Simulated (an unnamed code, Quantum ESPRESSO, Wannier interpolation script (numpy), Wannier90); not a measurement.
# Berry curvature and Hall response of Fe3Ge, part 2 of 4

Wanted: a Wannier model of Fe3Ge with spin–orbit coupling, checked against the run, and its Hall response.

Quantum ESPRESSO and Wannier90; PBEsol, plane waves, spinors with spin–orbit coupling; Wannier interpolation.

So far. Step 2 (SCF on spinors): The run ends ferromagnetic, in the typed pattern.

## (7) Check of the interpolation

Level of this step: PBEsol plane-wave DFT on spinors with spin-orbit coupling, PseudoDojo norm-conserving fully relativistic potentials; Wannier interpolation (Wannier90).

Before any sum the model is held against the path.

Input file w.win:

```
(the same file with)
geninterp = true
```

On the command line:

```console
OMP_NUM_THREADS=1 postw90.x w > geninterp.out
```

Log:

```text
[excerpt: banners, tables of k-points and intermediate centres left out]
                                    SYSTEM
                                    ------
                              Lattice Vectors (Ang)
                    a_1     0.000000   2.875585   2.875585
                    a_2     2.875585   0.000000   2.875585
                    a_3     2.875585   2.875585   0.000000
                   Unit Cell Volume:      47.55638  (Ang^3)
                        Reciprocal-Space Vectors (Ang^-1)
                    b_1    -1.092505   1.092505   1.092505
                    b_2     1.092505  -1.092505   1.092505
                    b_3     1.092505   1.092505  -1.092505
 *----------------------------------------------------------------------------*
 |   Site       Fractional Coordinate          Cartesian Coordinate (Ang)     |
 +----------------------------------------------------------------------------+
 | fe   1   0.50000   0.50000   0.50000   |    2.87559   2.87559   2.87559    |
 | fe   2   0.25000   0.25000   0.25000   |    1.43779   1.43779   1.43779    |
 | fe   3   0.75000   0.75000   0.75000   |    4.31338   4.31338   4.31338    |
 | ge   1   0.00000   0.00000   0.00000   |    0.00000   0.00000   0.00000    |
 *----------------------------------------------------------------------------*
 *-------------------------------- POSTW90 -----------------------------------*
 |  Number of Wannier Functions               :                62             |
 |  Number of electrons per state             :                 1             |
 |  Scissor shift applied to conduction bands :             0.000             |
 |  Number of valence bands                   :       not defined             |
 |  Fermi energy (eV)                         :             0.000             |
[... cut ...]
 |  Global interpolation k-points defined     :                 F             |
 *----------------------------------------------------------------------------*
 *----------------------------------------------------------------------------*
 *------------------------Generic Band Interpolation--------------------------*
 |  Compute Properties at given k-points      :                 T             |
 |  Calculate band gradients                  :                 F             |
 |  Write data into a single file             :                 T             |
 *----------------------------------------------------------------------------*
 *---------------------------------- K-MESH ----------------------------------*
 +----------------------------------------------------------------------------+
 |                    Distance to Nearest-Neighbour Shells                    |
 |                    ------------------------------------                    |
 |          Shell             Distance (Ang^-1)          Multiplicity         |
 |          -----             -----------------          ------------         |
 +----------------------------------------------------------------------------+
 | The b-vectors are chosen automatically                                     |
 | The following shells are used:                       1                     |
 +----------------------------------------------------------------------------+
 |                        Shell   # Nearest-Neighbours                        |
 |                        -----   --------------------                        |
 |                          1               8                                 |
 +----------------------------------------------------------------------------+
 | Completeness relation is fully satisfied [Eq. (B1), PRB 56, 12847 (1997)]  |
 +----------------------------------------------------------------------------+
 |                  b_k Vectors (Ang^-1) and Weights (Ang^2)                  |
 |                  ----------------------------------------                  |
 |            No.         b_k(x)      b_k(y)      b_k(z)        w_b           |
 |            ---        --------------------------------     --------        |
 +----------------------------------------------------------------------------+
 |                           b_k Directions (Ang^-1)                          |
 |                           -----------------------                          |
 |            No.           x           y           z                         |
 |            ---        --------------------------------                     |
 +----------------------------------------------------------------------------+
 Reading restart information from file w.chk :
 written on   at 20:21:28 ... done
 *---------------------------------------------------------------------------*
 |                      Generic Band Interpolation routines                  |
 *---------------------------------------------------------------------------*
 |                                All done.                                  |
 *---------------------------------------------------------------------------*
 *===========================================================================*
 *===========================================================================*
 All done: postw90 exiting
```

Hardware: 1 MPI rank of Arm Neoverse N1, shared host.

Wannier model against the run's bands. The electronic bands at the labelled points (eV, zero at the Fermi level; # counts the bands kept):

| point | #24 | #25 | #26 | #27 | #28 | #29 | #30 | #31 |
| --- | --- | --- | --- | --- | --- | --- | --- | --- |
| Γ | 0.82 | 0.84 | 0.87 | 1.52 | 1.52 | 1.55 | 1.55 | 2.06 |
| halfway | -0.01 | -0.01 | 0.51 | 0.92 | 1.06 | 1.43 | 1.50 | 1.50 |
| X | -0.68 | -0.68 | -0.32 | -0.25 | -0.21 | 0.22 | 0.71 | 1.06 |
| halfway | -0.63 | -0.57 | -0.41 | -0.33 | -0.25 | 0.44 | 0.54 | 1.03 |
| U | -0.66 | -0.61 | -0.42 | -0.21 | -0.02 | 0.16 | 0.86 | 0.91 |
| halfway | -0.57 | -0.56 | -0.50 | -0.12 | 0.01 | 0.14 | 0.94 | 1.03 |
| K | -0.66 | -0.61 | -0.42 | -0.21 | -0.02 | 0.16 | 0.85 | 0.91 |
| halfway | -0.25 | 0.19 | 0.25 | 1.02 | 1.23 | 1.30 | 1.41 | 1.48 |
| Γ | 0.82 | 0.84 | 0.87 | 1.52 | 1.52 | 1.55 | 1.55 | 2.06 |
| halfway | 0.09 | 0.31 | 0.31 | 1.03 | 1.44 | 1.45 | 1.49 | 1.49 |
| L | -0.68 | -0.48 | -0.21 | -0.19 | 1.14 | 1.16 | 1.37 | 1.42 |

The same for DFT:

| point | #24 | #25 | #26 | #27 | #28 | #29 | #30 | #31 |
| --- | --- | --- | --- | --- | --- | --- | --- | --- |
| Γ | 0.82 | 0.84 | 0.87 | 1.52 | 1.52 | 1.55 | 1.55 | 2.05 |
| X | -0.68 | -0.68 | -0.32 | -0.25 | -0.21 | 0.22 | 0.71 | 1.06 |
| U | -0.65 | -0.62 | -0.41 | -0.21 | 0.03 | 0.17 | 0.87 | 0.91 |
| K | -0.65 | -0.62 | -0.41 | -0.20 | 0.03 | 0.17 | 0.86 | 0.92 |
| Γ | 0.82 | 0.84 | 0.87 | 1.52 | 1.52 | 1.55 | 1.55 | 2.05 |
| L | -0.68 | -0.48 | -0.21 | -0.19 | 1.14 | 1.16 | 1.37 | 1.42 |

This step gave:

| Item | Value |
| --- | --- |
| miss along the path near the Fermi energy, r.m.s. | 0.0092 eV |
| miss along the path near the Fermi energy, largest | 0.0764 eV |

## (8) Hall conductivity by postw90

postw90 sums the same curvature point by point at zero temperature, here on a coarse mesh as a check of size and sign.

Input file w.win:

```
(the same file with)
berry = true
berry_task = ahc
berry_kmesh = 12 12 12
berry_curv_adpt_kmesh = 3
berry_curv_adpt_kmesh_thresh = 200
fermi_energy_min = 17.5261
fermi_energy_max = 19.5261
fermi_energy_step = 0.1
```

On the command line:

```console
OMP_NUM_THREADS=1 mpirun -n 4 postw90.x w > ahc.out
```

Log:

```text
[excerpt: banners, tables of k-points and intermediate centres left out]
                                    SYSTEM
                                    ------
                              Lattice Vectors (Ang)
                    a_1     0.000000   2.875585   2.875585
                    a_2     2.875585   0.000000   2.875585
                    a_3     2.875585   2.875585   0.000000
                   Unit Cell Volume:      47.55638  (Ang^3)
                        Reciprocal-Space Vectors (Ang^-1)
                    b_1    -1.092505   1.092505   1.092505
                    b_2     1.092505  -1.092505   1.092505
                    b_3     1.092505   1.092505  -1.092505
 *----------------------------------------------------------------------------*
 |   Site       Fractional Coordinate          Cartesian Coordinate (Ang)     |
 +----------------------------------------------------------------------------+
 | fe   1   0.50000   0.50000   0.50000   |    2.87559   2.87559   2.87559    |
 | fe   2   0.25000   0.25000   0.25000   |    1.43779   1.43779   1.43779    |
 | fe   3   0.75000   0.75000   0.75000   |    4.31338   4.31338   4.31338    |
 | ge   1   0.00000   0.00000   0.00000   |    0.00000   0.00000   0.00000    |
 *----------------------------------------------------------------------------*
 *-------------------------------- POSTW90 -----------------------------------*
 |  Number of Wannier Functions               :                62             |
 |  Number of electrons per state             :                 1             |
 |  Scissor shift applied to conduction bands :             0.000             |
 |  Number of valence bands                   :       not defined             |
 |  Fermi energy     :      21 steps from   17.526 to   19.526 eV             |
[... cut ...]
 ==========   -50.5285   -13.7990  -453.6836
 Fermi energy (ev):   18.5261
  Points triggering refinement:   12( 0.69%)
 AHC (S/cm)       x          y          z
 ==========    12.1791   -52.3797  -598.7213
 Fermi energy (ev):   18.6261
  Points triggering refinement:    0( 0.00%)
 AHC (S/cm)       x          y          z
 ==========    -1.0381   -18.3428  -276.8142
 Fermi energy (ev):   18.7261
  Points triggering refinement:    0( 0.00%)
 AHC (S/cm)       x          y          z
 ==========    -9.2787    -2.6858  -227.4669
 Fermi energy (ev):   18.8261
  Points triggering refinement:    4( 0.23%)
 AHC (S/cm)       x          y          z
 ==========    27.9114   -98.9212  -405.3681
 Fermi energy (ev):   18.9261
  Points triggering refinement:    0( 0.00%)
 AHC (S/cm)       x          y          z
 ==========   -10.8390     0.7642  -121.8023
 Fermi energy (ev):   19.0261
  Points triggering refinement:    0( 0.00%)
 AHC (S/cm)       x          y          z
 ==========    16.6238    19.0808  -242.4553
 Fermi energy (ev):   19.1261
  Points triggering refinement:    0( 0.00%)
 AHC (S/cm)       x          y          z
 ==========   -18.4539     9.0566   -36.7549
 Fermi energy (ev):   19.2261
  Points triggering refinement:    0( 0.00%)
 AHC (S/cm)       x          y          z
 ==========    -2.8487     7.5557   -29.9416
 Fermi energy (ev):   19.3261
  Points triggering refinement:    0( 0.00%)
 AHC (S/cm)       x          y          z
 ==========    -0.3159     0.0657   -56.2494
 Fermi energy (ev):   19.4261
  Points triggering refinement:   10( 0.58%)
 AHC (S/cm)       x          y          z
 ==========    28.8116    15.9567  -316.9251
 Fermi energy (ev):   19.5261
  Points triggering refinement:   69( 3.99%)
 AHC (S/cm)       x          y          z
 ==========  -153.7809    18.1826   616.2248
 *===========================================================================*
 *===========================================================================*
 All done: postw90 exiting
```

T = 0 K, mesh [12, 12, 12]. The anomalous Hall conductivity by shift of the Fermi energy, zero at the Fermi energy typed for the model:

| shift of the Fermi energy (eV) | yz (S/cm) | zx (S/cm) | xy (S/cm) |
| --- | --- | --- | --- |
| -1.000 | 11.1 | -5.3 | -286 |
| -0.900 | -46.7 | 26.7 | -359 |
| -0.800 | 4.9 | 37.8 | 51.6 |
| -0.700 | -36.4 | -64.9 | -1390 |
| -0.600 | 30.3 | 57 | -1314 |
| -0.500 | 34 | 36.9 | -90.4 |
| -0.400 | -17.7 | 7.5 | -559 |
| -0.300 | 104 | 86 | -1674 |
| -0.200 | 5.6 | -4.7 | -460 |
| -0.100 | -50.5 | -13.8 | -454 |
| 0.000 | 12.2 | -52.4 | -599 |
| 0.100 | -1 | -18.3 | -277 |
| 0.200 | -9.3 | -2.7 | -228 |
| 0.300 | 27.9 | -98.9 | -405 |
| 0.400 | -10.8 | 0.8 | -122 |
| 0.500 | 16.6 | 19.1 | -242 |
| 0.600 | -18.5 | 9.1 | -36.8 |
| 0.700 | -2.8 | 7.6 | -29.9 |
| 0.800 | -0.3 | 0.1 | -56.2 |
| 0.900 | 28.8 | 16 | -317 |
| 1.000 | -154 | 18.2 | 616 |

The scan is centred on the Fermi energy typed for the model. At zero temperature and on this coarse mesh it is a rough check: at zero shift it gives (12, -52, -599) S/cm, and the dense sum at 100 K, made further on, gives (0, 0, -426) at a Fermi energy moved by +24 meV.

(Continued in part 3 of 4.)

[Logs and program files are shortened in this print: banners, set-up blocks, solver, clock and traceback lines can be left out without a mark of their own.]

[Logs are printed without paths, hosts, clocks, repeated set-up lines and the standing remarks that a program may print on its own settings, such as how far it seeks lower states.]

[Hosts, paths, dates, database ids (printed as entryN), source tags and the programs' standing remarks are cut or masked in the printed files.]

[Where a cell is said to come from a database of computed structures, the database is the Materials Project.]

[Lattice constants of own cells that a recipe calls measured were typed without a cited source.]

[This study's Quantum ESPRESSO runs used version 7.5.]
